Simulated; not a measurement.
All by the program, PBE, independent particles, without spin-orbit coupling, without spin polarisation; meshes and broadenings differ.

**Question.** Order these by least direct gap, lowest first.
A. AsOF3 sheet (Pmmm), 2.7 Å² an atom
B. H2PdO2 sheet (C2/m), 2.0 Å² an atom
C. CdF2 sheet (P-4m2), 5.0 Å² an atom
D. CdHOF sheet (P3m1), 2.8 Å² an atom

**Answer.** B (1.66 eV), A (2.18 eV), D (2.75 eV), C (3.95 eV).

For reference: CdHOF sheet, least direct gap 2.75 eV, static polarisability 0.81 Å, strongest peak along the first axis at 13.87 eV; H2PdO2 sheet, least direct gap 1.66 eV, static polarisability 1.40 Å, strongest peak along the first axis at 4.65 eV; CdF2 sheet, least direct gap 3.95 eV, static polarisability 0.47 Å, strongest peak along the first axis at 13.89 eV; AsOF3 sheet, least direct gap 2.18 eV, static polarisability 0.75 Å, strongest peak along the first axis at 9.59 eV.

Note: cells built here by substitution need not match a known phase.

Wall times in the study that this comes from, which may hold more runs than are used here (PBE, cutoff 420 eV), on shared hosts:

| run | formula | atoms | k-mesh | dense mesh | hardware | wall time |
| --- | --- | --- | --- | --- | --- | --- |
| cell relaxation | CdHOF | 4 | 9×9×1 | – | 4 threads of Arm Neoverse V2 | 19 s |
| SCF and bands | CdHOF | 4 | 9×9×1 | – | 4 threads of Arm Neoverse V2 | 6.8 s |
| SCF and optical response | CdHOF | 4 | 9×9×1 | 15×15×1 | 4 threads of Arm Neoverse V2 | 41 s |
| cell relaxation | H2PdO2 | 5 | 9×9×1 | – | 4 threads of Intel Xeon 6975P-C (Granite Rapids) | 66 s |
| SCF and bands | H2PdO2 | 5 | 10×10×1 | – | 4 threads of Intel Xeon 6975P-C (Granite Rapids) | 2.1 s |
| SCF and optical response | H2PdO2 | 5 | 10×10×1 | 14×14×1 | 4 threads of Intel Xeon 6975P-C (Granite Rapids) | 14 s |
| cell relaxation | CdF2 | 3 | 9×9×1 | – | 4 threads of AMD EPYC 9R45 (Zen 5) | 14 s |
| SCF and bands | CdF2 | 3 | 7×7×1 | – | 4 threads of AMD EPYC 9R45 (Zen 5) | 1.8 s |
| SCF and optical response | CdF2 | 3 | 7×7×1 | 12×12×1 | 4 threads of AMD EPYC 9R45 (Zen 5) | 9.6 s |
| cell relaxation | AsOF3 | 5 | 10×10×1 | – | 4 threads of AMD EPYC 9R45 (Zen 5) | 17 s |
| SCF and bands | AsOF3 | 5 | 10×10×1 | – | 4 threads of AMD EPYC 9R45 (Zen 5) | 2.9 s |
| SCF and optical response | AsOF3 | 5 | 10×10×1 | 14×14×1 | 4 threads of AMD EPYC 9R45 (Zen 5) | 22 s |
